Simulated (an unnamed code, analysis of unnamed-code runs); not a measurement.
# Capture and optical transitions at V_H in MgH2 (P4_2/mnm) (+1/0), part 2 of 2

How strongly does a change of charge at V_H couple to the lattice of MgH2 (P4_2/mnm)? We take a cell of 216 host atoms with 1 H taken out, with the states relaxed beforehand.

unnamed code; plane-wave PAW DFT, PBEsol; two charge states of a defect supercell on the line between their minima, with what follows for optical transitions and capture.

So far. Step 4 (Analysis of the line): ΔQ = 2.910 amu½ Å, ΔR = 0.779 Å, so the mode's mass is 13.9 amu. Point groups read at 0.1 Å tolerance: 2 (lower state), 2 (upper state). Step 7 (The coupling): The largest couplings of the defect level to single states of the window: c2 (+1.47 eV) 0.030, v5 (-2.26 eV) 0.030, c6 (+1.98 eV) 0.013, v4 (-2.21 eV) 0.0066, v6 (-2.48 eV) 0.0020.

## Step 8: Masses of the carriers

A charged centre draws or repels the carrier, by a factor that depends on its mass.

Input file masses/input.yaml:

```yaml
crystal:
  lattice:
    - [4.4771851529, 0.0, 0.0]
    - [0.0, 4.4771851529, 0.0]
    - [0.0, 0.0, 3.0077406997]
  atoms:
    - { symbol: Mg, position: [0.5, 0.5, 0.5] }
    - { symbol: Mg, position: [0.0, 0.0, 0.0] }
    - { symbol: H, position: [0.6955437503, 0.6955437503, 0.0] }
    - { symbol: H, position: [0.8044562497, 0.1955437503, 0.5] }
    - { symbol: H, position: [0.3044562497, 0.3044562497, 0.0] }
    - { symbol: H, position: [0.1955437503, 0.8044562497, 0.5] }
basis:
  ecutwfc: 420
  xc_grid: 2
hamiltonian:
  xc: pbesol
kpoints:
  mp_grid: { grid: [6, 6, 9] }
scf:
  occupations: { method: fixed }
  n_extra_bands: 6
  self_checks: high
output:
  eigenstates:
    kpoints:
      - [0.153646, 0.15625, -0.067708]
      - [0.17502298, 0.15625, -0.067708]
      - [0.13226902, 0.15625, -0.067708]
      - [0.153646, 0.17762698, -0.067708]
      - [0.153646, 0.13487302, -0.067708]
      - [0.153646, 0.15625, -0.0533471]
      - [0.153646, 0.15625, -0.0820689]
      - [0.398438, 0.398438, -0.5]
      - [0.41981498, 0.398438, -0.5]
      - [0.37706102, 0.398438, -0.5]
      - [0.398438, 0.41981498, -0.5]
      - [0.398438, 0.37706102, -0.5]
      - [0.398438, 0.398438, -0.4856391]
      - [0.398438, 0.398438, -0.5143609]
checkpoint:
  read: "../edges.run"
```

Launch:

```
$ dft run input.yaml --threads 4 --pin off --max-ram 15073MiB --backend cpu --events-out ev --progress --plain --runs-dir out
```

It took 0.58 s on 4 threads of Arm Neoverse V2, shared host; peak memory 0.32 GiB.

Second differences of the edge levels at 0.03 Å⁻¹, averaged as inverse masses over directions and degenerate bands, give 0.47 mₑ for electrons and 0.95 mₑ for holes (no spin–orbit coupling). They enter the Sommerfeld factor and the thermal velocity alone.

## Step 9: Capture of an electron, charge +1 to 0

The curves, the energy released (gap less level) and the coupling give the rate of capture by emission of many phonons. The lines are broadened by 0.8 of the final state's quantum from a parabola through all points (the command fits its own curves, starred points included); the degeneracy counts equivalent final structures from the two point groups.

Input file cc1.electron.yaml:

```yaml
curves:
  runs:
    initial: [cc1.qp1.lm0.4.run, cc1.qp1.l0.run, cc1.qp1.l0.5.run, cc1.qp1.l1.run, cc1.qp1.l1.4.run]
    final: [cc1.q0_M1.lm0.4.run, cc1.q0_M1.l0.run, cc1.q0_M1.l0.5.run, cc1.q0_M1.l1.run, cc1.q0_M1.l1.4.run]
energy_released: "1.014 eV"
coupling: 0.0214
coupling_at: final
degeneracy: 1
carrier:
  effective_mass: 0.473
  charge_ratio: -1
  epsilon: 10.63
temperatures: [77, 150, 250, 300, 500, 600]
broadening: "19.6 meV"
```

Launch:

```
$ dft capture-carriers cc1.electron.yaml
```

The job ended after 0.3 s (4 threads).

The same call with one choice changed, at 300 K:

```tsv
change	C (cm³/s)	ratio to the first
none	4.74e-08	1
the coupling taken at the initial minimum (wrong on purpose)	3.98e-09	0.084
a broadening of 0.1 phonon quanta (wrong on purpose)	4.52e-08	0.95
a broadening of 0.5 phonon quanta	4.54e-08	0.96
```

The fitted parabolas miss points or take in starred ones, and a rate that needs many phonons depends steeply on them.

## Step 10: Capture of a hole, charge 0 to +1

The curves, the energy released (the level) and the coupling give the rate of capture by emission of many phonons. The lines are broadened by 0.8 of the final state's quantum from a parabola through all points (the command fits its own curves, starred points included); the degeneracy counts equivalent final structures from the two point groups.

Input file cc1.hole.yaml:

```yaml
curves:
  runs:
    initial: [cc1.q0_M1.lm0.4.run, cc1.q0_M1.l0.run, cc1.q0_M1.l0.5.run, cc1.q0_M1.l1.run, cc1.q0_M1.l1.4.run]
    final: [cc1.qp1.lm0.4.run, cc1.qp1.l0.run, cc1.qp1.l0.5.run, cc1.qp1.l1.run, cc1.qp1.l1.4.run]
energy_released: "2.460 eV"
coupling: 0.00381
coupling_at: initial
degeneracy: 1
carrier:
  effective_mass: 0.954
  charge_ratio: 0
  epsilon: 10.63
temperatures: [77, 100, 150, 250, 300, 350]
broadening: "22.8 meV"
```

Launch:

```
$ dft capture-carriers cc1.hole.yaml
```

It took 0.3 s on 4 threads.

The same call with one choice changed, at 300 K:

```tsv
change	C (cm³/s)	ratio to the first
none	7.40e-15	1
a broadening of 0.1 phonon quanta (wrong on purpose)	7.11e-15	0.96
the coupling taken at the final minimum (wrong on purpose)	3.82e-14	5.2
a broadening of 0.5 phonon quanta	7.22e-15	0.98
```

The fitted parabolas miss points or take in starred ones, and a rate that needs many phonons depends steeply on them.

## Step 11: Results

| Quantity | Value |
| --- | --- |
| level (plus 1/0) above the valence top | 2.46 eV |
| ΔQ | 2.91 amu½ Å |
| relaxation energy of charge plus 1 | 0.82 eV |
| relaxation energy of charge 0 | 0.70 eV |
| effective phonon of charge 0 | 26 meV |
| Huang–Rhys factor of charge 0 | 26.4 |
| vertical level, plus 1 to 0 | 3.37 eV above the valence top |
| vertical level, 0 to plus 1 | 1.42 eV above the valence top |
| coupling to the filled band states v2 v3 v4 | 0.0038 eV amu⁻½ Å⁻¹ |
| coupling to the empty band states c1 c2 | 0.021 eV amu⁻½ Å⁻¹ |

**Reading.** A change of charge +1/0 moves the atoms by ΔQ = 2.91 amu½ Å and the cell's lattice takes up 0.82 eV (charge +1) and 0.70 eV (charge 0). From the lower to the upper state's minimum the largest moves are 0.30 to 0.31 Å, by 3 Mg atoms, 1.9 to 2.0 Å from the defect's centre. From the cell's curves alone, an electron falling from the conduction bottom emits at 0.31 eV, and lifting it back takes 1.84 eV. For 0 to +1, the corrected one-particle levels (2.17 and 0.84 eV) miss the vertical level from total energies (1.42 eV) by up to 0.75 eV; PBEsol's curvature in the occupation and the error of the finite-size corrections both go into that miss. With the corrections the emission is 0.10 eV, not 0.31: the difference comes from what the ions beyond the cell would take up later and the corrections and alignments at the two structures. The electron coefficient changes by a factor of 0.96 with a broadening of 0.5 phonon quanta. The command's parabolas miss the computed points by half a phonon quantum or more, or take in starred points, so crossing and rate of the electron are rough. Capture of an electron releases 1.01 eV, and the run prints C = 4.7e-08 cm³/s at 300 K. It leaves out the ions beyond the cell, which in this polar host take up energy too and can raise a small rate by many orders of magnitude, so no verdict rests on it. Along this line the defect level barely couples to the filled band states taken, so the printed hole coefficient (7.4e-15 cm³/s at 300 K) isn't taken as a result: other states of the band, or modes off this line, can couple more. One coordinate stands for all modes. Where the curves cross high up or not at all, a rate falls steeply with the energy released, so the functional's gap error can move it by orders of magnitude. Ions beyond the cell can't answer the change of charge, so relaxation energies and S on the line, which come from uncorrected cell energies, are too small in ionic hosts, in small cells by a factor that can pass two. The runs told in this session's steps took 35 min of wall time together, on 4 threads. What this leaves open: PBEsol makes the gap too small and tends to spread out bound carriers.

[Logs are printed without paths, hosts, clocks, repeated set-up lines and the standing remarks that a program may print on its own settings, such as how far it seeks lower states.]

[Hosts, paths, dates, database ids (printed as entryN), source tags and the programs' standing remarks are cut or masked in the printed files.]

[For some hosts the program warned that the k-mesh of the response run may be too coarse for force constants and the static dielectric constant; such warnings are not shown here.]
